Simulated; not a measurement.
**V_Rb in Rb2PtF6 (P-3m1): charge-transition levels and formation energies**

Aim: at which Fermi levels does V_Rb in Rb2PtF6 (P-3m1) change its charge? The model is a cell of 54 host atoms with 1 Rb taken out.

Calculated with an electronic-structure code; place-levels on PBEsol runs: charge-transition levels and formation energies with image-charge correction and potential alignment at the atomic sites.

### Step 1. Set-up

The cell holds 53 atoms: 11 Rb, 6 Pt and 36 F. Its edges and angles: a = 10.302 Å, b = 10.302 Å, c = 9.618 Å, α = 90.0°, β = 90.0°, γ = 120.0°. It derives from Rb2PtF6 (space group P-3m1). Nearest the centre at fractional (0.333, 0.333, 0.358): F21 at 2.99 Å, F25 at 2.99 Å, F19 at 2.99 Å, F15 at 2.99 Å, F9 at 2.99 Å, F12 at 2.99 Å, F13 at 2.99 Å, F11 at 2.99 Å.

Known beforehand: the electronic dielectric constant, (2.49, 2.49, 2.36), and the static one, (6.36, 6.36, 7.24), computed on the host (DFPT, PBEsol).

The cell's shortest repeat is 9.6 Å.

### Step 2. Charge states

A transition level is the Fermi level at which two charge states cost the same, so each charge needs its own total energy, at its own relaxed structure.

Each atom starts 0.05 Å or so off its site in a random direction: a symmetric start keeps its symmetry, and would miss off-centre moves and Jahn–Teller distortions. Forces are taken at one point at (¼, ¼, ¼). The cell holds 1 electron more than the neutral one, with a uniform background that keeps it neutral on the whole.

One of the inputs; charge, spin and start change from state to state.

The input, qm1.relax/input.yaml:

```yaml
crystal:
  lattice:
    - [8.92193332, 5.15108055, 0.0]
    - [-8.92193327, 5.15108064, 0.0]
    - [0.0, 0.0, 9.61846261]
  atoms:
    - { symbol: Rb, position: [0.0, 0.66666667, 0.35756241] }
    - { symbol: Rb, position: [0.66666667, 0.0, 0.35756241] }
    - { symbol: Rb, position: [0.0, 0.33333333, 0.14243759] }
    - { symbol: Rb, position: [0.33333333, 0.0, 0.14243759] }
    - { symbol: Rb, position: [0.66666667, 0.66666667, 0.14243759] }
[... 3 atom lines left out ...]
    - { symbol: F, position: [0.0, 0.15894528, 0.39040639] }
[... 1 atom line left out ...]
    - { symbol: F, position: [0.66666667, 0.49227862, 0.39040639] }
    - { symbol: F, position: [0.17438805, 0.50772138, 0.39040639] }
    - { symbol: F, position: [0.50772138, 0.17438805, 0.39040639] }
[... 1 atom line left out ...]
    - { symbol: F, position: [0.15894528, 0.0, 0.39040639] }
    - { symbol: F, position: [0.49227862, 0.66666667, 0.39040639] }
[... 2 atom lines left out ...]
    - { symbol: F, position: [0.33333333, 0.50772138, 0.10959361] }
[... 1 atom line left out ...]
    - { symbol: F, position: [0.15894528, 0.15894528, 0.10959361] }
[... 3 atom lines left out ...]
    - { symbol: F, position: [0.50772138, 0.33333333, 0.10959361] }
[... 4 atom lines left out ...]
    - { symbol: Rb, position: [0.0, 0.33333333, 0.64243759] }
    - { symbol: Rb, position: [0.33333333, 0.0, 0.64243759] }
[... 1 atom line left out ...]
    - { symbol: Pt, position: [0.0, 0.0, 0.5] }
    - { symbol: Pt, position: [0.33333333, 0.66666667, 0.5] }
    - { symbol: Pt, position: [0.66666667, 0.33333333, 0.5] }
[... 10 atom lines left out ...]
    - { symbol: F, position: [0.33333333, 0.50772138, 0.60959361] }
[... 1 atom line left out ...]
    - { symbol: F, position: [0.15894528, 0.15894528, 0.60959361] }
[... 3 atom lines left out ...]
    - { symbol: F, position: [0.50772138, 0.33333333, 0.60959361] }
    - { symbol: F, position: [0.84105472, 0.0, 0.60959361] }
  host:
    repeats: [1, 1, 2]
    atoms:
      - { symbol: Rb, position: [0.0, 0.66666667, 0.71512482] }
      - { symbol: Rb, position: [0.33333333, 0.33333333, 0.71512482] }
      # ... 25 more atoms of the perfect host
total_charge: -1
basis:
  ecutwfc: 420
  xc_grid: 2
hamiltonian:
  xc: pbesol
kpoints:
  mp_grid: { grid: [1, 1, 1], shift: [0.25, 0.25, 0.25] }
scf:
  occupations: { method: fixed }
  max_iter: 60
output:
  forces: true
  charged_corrections:
    epsilon: [2.49, 2.49, 2.36]
    static_epsilon: [6.36, 6.36, 7.24]
    defect_position: [0.333333, 0.333333, 0.355488]
relax:
  f_tol: 0.02
  max_steps: 80
  random_displacement: { amplitude: 0.05, seed: 6875 }
checkpoint:
  write: "../qm1.relax.run"
  compress: false
  write_wavefunctions: true
  write_every: 100000
```

Started as:

```
$ dft run input.yaml --threads 4 --pin off --max-ram 6594MiB --backend cpu --events-out ev --progress --plain --runs-dir out
```

The run of this state that the levels use, under PBEsol:

The input, qm1.point/input.yaml:

```yaml
crystal:
  checkpoint: "../qm1.relax.run"
  host: checkpoint
total_charge: -1
basis:
  ecutwfc: 420
  xc_grid: 2
hamiltonian:
  xc: pbesol
kpoints:
  mp_grid: { grid: [1, 1, 1], shift: [0.25, 0.25, 0.25] }
scf:
  occupations: { method: fermi_dirac, width: 0.01 }
  max_iter: 60
output:
  forces: true
  eigenvalues: true
  charged_corrections:
    epsilon: [2.49, 2.49, 2.36]
    static_epsilon: [6.36, 6.36, 7.24]
    defect_position: [0.333333, 0.333333, 0.355488]
  eigenstates: { localisation: true }
  populations: true
  band_densities: [{ bands: [v1, v1] }, { bands: [c1, c1] }]
  write_density: true
  write_potential: true
  volumetric_format: npy
  elf: true
checkpoint:
  read: "../qm1.relax.run"
  write: "../qm1.point.run"
  compress: false
  write_wavefunctions: false
  write_every: 100000
```

Relaxations under PBEsol at one point at (¼, ¼, ¼); times on 4 threads of Arm Neoverse V2, shared host:

| charge | moment (μB) | occupations | outcome | steps | largest displacement against the far atoms (Å) | time |
| --- | --- | --- | --- | --- | --- | --- |
| −1 | 0 | fixed | converged | 5 | 0.24 | 48 s |
| 0 | 1 | fixed | not converged | - | - | 91 s |
| 0 | 1 | fermi-dirac | converged | 5 | 0.25 | 3 min |
| +1 | 0 | fixed | not converged | - | - | 39 s |
| +1 | 0 | fermi-dirac | converged | 5 | 0.26 | 2 min |
| +1 | 2 | fixed | not converged | - | - | 77 s |
| +1 | 2 | fermi-dirac | converged | 5 | 0.27 | 3.3 min |

Single points under PBEsol at one point at (¼, ¼, ¼); times on 4 threads of Arm Neoverse V2, shared host:

| charge | moment (μB) | occupations | outcome | time |
| --- | --- | --- | --- | --- |
| −1 | 0 | fermi-dirac | converged | 15 s |
| 0 | 1 | fermi-dirac | converged | 28 s |
| +1 | 0 | fermi-dirac | converged | 10 s |
| +1 | 2 | fermi-dirac | converged | 27 s |

Distances (Å) from the ideal centre to the nearest atoms after relaxation with PBEsol:

| charge | moment (μB) | 1. | 2. | 3. | 4. | 5. | 6. |
| --- | --- | --- | --- | --- | --- | --- | --- |
| −1 | 0 | F 3.05 | F 3.06 | F 3.06 | F 3.09 | F 3.09 | F 3.09 |
| 0 | 1 | F 3.06 | F 3.06 | F 3.07 | F 3.08 | F 3.08 | F 3.08 |
| +1 | 0 | F 3.07 | F 3.07 | F 3.07 | F 3.07 | F 3.08 | F 3.08 |
| +1 | 2 | F 3.05 | F 3.06 | F 3.06 | F 3.08 | F 3.08 | F 3.08 |

### Step 3. Placing the levels, PBEsol

A charged cell interacts with its images and the background, and its potential has another zero than the host's. place-levels removes the first by a point-charge model, screened by the static dielectric constant since the ions have relaxed around the charge, and the second by comparing potentials at atoms far from the defect.

The host is a run of the defect-free crystal in the same cutoffs, grids and k-points, so that basis and sampling errors cancel in part in the differences. The host is run in a cell of 27 atoms on a matching mesh. Its band edges are searched through the zone by a band path, so the gap is smaller than, or equal to, that on the mesh. Chemical potentials are energies per atom of Rb (bcc), run with the same functional and cutoff.

The input, levels.point.yaml:

```yaml
host:
  run: host.point.run
states: [qm1.point.run, q0_M1.point.run, qp1.point.run, qp1_M2.point.run]
geometry_from:
  qm1.point.run: qm1.relax.run
  q0_M1.point.run: q0_M1.relax_smeared.run
  qp1.point.run: qp1.relax_smeared.run
  qp1_M2.point.run: qp1_M2.relax_smeared.run
  host.point.run: host.relax.run
chemical_potentials:
  Rb:
    energy: -3216.989095
    dataset: "<sha256 of the dataset>"
```

Started as:

```
$ dft place-levels levels.point.yaml -- --threads 4 --pin off --max-ram 6594MiB
```

Numbers of over 12 decimals in the logs are rounded to 6 here.

What it wrote:

```text
[... repeated set-up lines and file paths are left out, and long positions are rounded to six places ...]
(+1/0) 0.000 eV above the valence edge (-0.168 eV without the band-filling correction), 2.673 eV under the conduction edge
(0/-1) 0.199 eV above the valence edge, 2.474 eV under the conduction edge
formation energy of charge +1: +5.256 eV with the Fermi level at the valence edge
formation energy of charge 0: +5.256 eV with the Fermi level at the valence edge
formation energy of charge -1: +5.455 eV with the Fermi level at the valence edge
  edges by pbesol, gap 2.673 eV; the host is sampled to repeats of 14.09 Å
  the defect's cells are sampled to repeats of 14.09 Å, like sampling
  charge +1: -138520.9835 eV with its correction of -0.408 eV, at epsilon [6.36, 6.36, 7.24], aligned at sites: -0.7306 eV, mean over 32 atomic sites at or beyond 4.81 Å from the host's site at [0.3333, 0.3333, 0.3576] by the defect at [0.3333, 0.3333, [...]
  states[3] (qp1_M2.point.run): levels filled in part (TS 0.027 eV): its energy is of no whole electron's
  charge 0: +0.000 eV for its dipole among its images, +0.001 omitted
  states[1] (q0_M1.point.run): levels filled in part (TS 0.022 eV): its energy is of no whole electron's
  charge -1: -138512.4463 eV with its correction of +0.657 eV, at epsilon [6.36, 6.36, 7.24], aligned at sites: -0.3342 eV, mean over 32 atomic sites at or beyond 4.81 Å from the host's site at [0.3333, 0.3333, 0.3576] by the defect at [0.3333, 0.3333, [...]
  charge +1: states[2] (qp1.point.run) stands 0.040 eV higher, with a moment of 0.00 μB against 2.00
  states[2] (qp1.point.run): levels filled in part (TS 0.046 eV): its energy is of no whole electron's
  of states[3] (qp1_M2.point.run): how wide its charge is, is not read beside other atoms or cores, and a band state would take no correction. [...]
  of states[1] (q0_M1.point.run): its displacements don't fall off away from the defect: farther atoms stand 0.052 Å off the host's places. [...]
  of states[0] (qm1.point.run): how wide its charge is, is not read beside other atoms or cores, and a band state would take no correction. [...]
  of states[2] (qp1.point.run): how wide its charge is, is not read beside other atoms or cores, and a band state would take no correction. [...]
```

Elapsed: 0.22 s, on 4 threads of Arm Neoverse V2, shared host.

Levels between the charges placed, in eV above the valence top:

|  | gap (eV) | (+1/0) | (0/−1) |
| --- | --- | --- | --- |
| PBEsol | 2.67 | 0.00 | 0.20 |

Corrections by state:

| charge | moment (μB) | image terms and alignment (eV) | band filling (eV) | ε used | over the lowest of its charge, as the program ranks them, band filling apart (eV) |
| --- | --- | --- | --- | --- | --- |
| +1 | 2.0 | -0.408 | -0.168 | principal values (6.36, 6.36, 7.24) | 0.000 |
| 0 | 1.0 | 0.000 | - | - | 0.000 |
| −1 | 0.0 | 0.657 | - | principal values (6.36, 6.36, 7.24) | 0.000 |
| +1 | 0.0 | -0.410 | - | principal values (6.36, 6.36, 7.24) | 0.040 |

From the program's caveats on the states, each cut to its opening words:

- charge +1 (2 μB), −1, +1: how wide its charge is, is not read beside other atoms or cores, and a band state would take no correction
- charge +1 (2 μB): a band-filling correction moves a carrier to the host's band edge, which changes its energy by -0.168 eV
- charge +1 (2 μB): its displacements don't fall off away from the defect: farther atoms stand 0.053 Å off the host's places
- charge +1 (2 μB), 0 (1 μB): flagged: stability check not made
- charge 0 (1 μB): its displacements don't fall off away from the defect: farther atoms stand 0.052 Å off the host's places
- charge −1: its displacements don't fall off away from the defect: farther atoms stand 0.05 Å off the host's places
- charge +1: its displacements don't fall off away from the defect: farther atoms stand 0.058 Å off the host's places

Chemical potentials of the elements' reference phases, run alike. Formation energy by charge state (elemental references; gap 2.67 eV):

| charge | at valence top (eV) | at conduction bottom (eV) | correction included (eV) |
| --- | --- | --- | --- |
| +1 | 5.26 | 7.93 | -0.58 |
| 0 | 5.26 | 5.26 | 0.00 |
| −1 | 5.46 | 2.78 | 0.66 |

```json
{"Fermi level (eV)": "0.00", "lowest formation energy (eV)": "5.26"}
{"Fermi level (eV)": "0.24", "lowest formation energy (eV)": "5.21"}
{"Fermi level (eV)": "0.49", "lowest formation energy (eV)": "4.97"}
{"Fermi level (eV)": "0.73", "lowest formation energy (eV)": "4.73"}
{"Fermi level (eV)": "0.97", "lowest formation energy (eV)": "4.48"}
{"Fermi level (eV)": "1.21", "lowest formation energy (eV)": "4.24"}
{"Fermi level (eV)": "1.46", "lowest formation energy (eV)": "4.00"}
{"Fermi level (eV)": "1.70", "lowest formation energy (eV)": "3.75"}
{"Fermi level (eV)": "1.94", "lowest formation energy (eV)": "3.51"}
{"Fermi level (eV)": "2.19", "lowest formation energy (eV)": "3.27"}
{"Fermi level (eV)": "2.43", "lowest formation energy (eV)": "3.02"}
{"Fermi level (eV)": "2.67", "lowest formation energy (eV)": "2.78"}
```

Transition levels lie at 0.00 eV (+1/0) and 0.20 eV (0/−1) above the valence top.

### Step 4. What a wrong or other choice does

A choice is tested by changing it alone.

levels.try0.yaml is levels.point.yaml with these lines changed:

```diff
+epsilon: 3.25
+static_epsilon: 8.83
```

Started as:

```
$ dft place-levels levels.try0.yaml -- --threads 4 --pin off --max-ram 6594MiB
```

What it wrote:

```text
[...]
(0/-1) 0.143 eV above the valence edge, 2.531 eV under the conduction edge
formation energy of charge +1: +5.256 eV with the Fermi level at the valence edge
formation energy of charge 0: +5.256 eV with the Fermi level at the valence edge
formation energy of charge -1: +5.399 eV with the Fermi level at the valence edge
  edges by pbesol, gap 2.673 eV; the host is sampled to repeats of 14.09 Å
[... the lines on each state left out ...]
```

The job ended after 0.21 s (4 threads of Arm Neoverse V2, shared host).

The change: single dielectric constants in place of the tensors, a third over their means.

Levels in eV above the valence top; the changed ones are not the defect's:

|  | gap (eV) | (+1/0) | (0/−1) |
| --- | --- | --- | --- |
| changed | 2.67 | 0.00 | 0.14 |
| as set up | 2.67 | 0.00 | 0.20 |

The largest shift is 0.06 eV, band-filling terms included.

### Step 5. What came out

```json
{
  "gap of the host": "2.67 eV (PBEsol)",
  "level (plus 1/0)": "0.00 eV above the valence top (-0.17 eV above the valence top without the band-filling term)",
  "level (0/minus 1)": "0.20 eV above the valence top",
  "lowest of the charges placed, just above the valence top (0.02 eV)": "0",
  "lowest of the charges placed, just below the conduction bottom (0.02 eV)": "−1",
  "lowest formation energy at mid-gap of the charges run, elemental references": "4.12 eV"
}
```

What this shows: Of the charges placed (−1, 0 and +1), the lowest changes at 0.20 eV (0/−1) above the valence top, in a gap of 2.67 eV. (0/−1) lies nearer to a band edge than the share of the finite-size correction in it (0.66 eV), and that correction holds for a localised charge alone. Charges below −1 were not placed, so these runs say nothing of levels that involve them. States placed: +1 at 2 μB and 0 μB; 0 at 1 μB; −1 at 0 μB. Other spin states or structures, where not listed, weren't placed. The program finds carriers beyond a band edge of the host and adds a band-filling term at charge +1 (-0.17 eV); steps to such a charge show no bound level, and a defect level inside a band would be read the same way. Keep in mind: one k-point off the zone centre stands for the whole zone; PBEsol makes the gap too small and tends to spread out bound carriers; where a gas molecule sets a chemical potential or the host's formation energy, its binding is uncorrected; spin–orbit coupling, which can matter with heavy atoms, is left out.

[Logs are printed without paths, hosts, clocks, repeated set-up lines and the standing remarks that a program may print on its own settings, such as how far it seeks lower states.]

[Hosts, paths, dates, database ids (printed as entryN), source tags and the programs' standing remarks are cut or masked in the printed files.]

[Where a table of states has a column of steps, it counts the stored structures, which are thinned; the runs took as many ionic steps or more.]

[A defect's name tells the site on which it was built; relaxed atoms can leave that site.]

[For some hosts the program warned that the k-mesh of the response run may be too coarse for force constants and the static dielectric constant; such warnings are not shown here.]
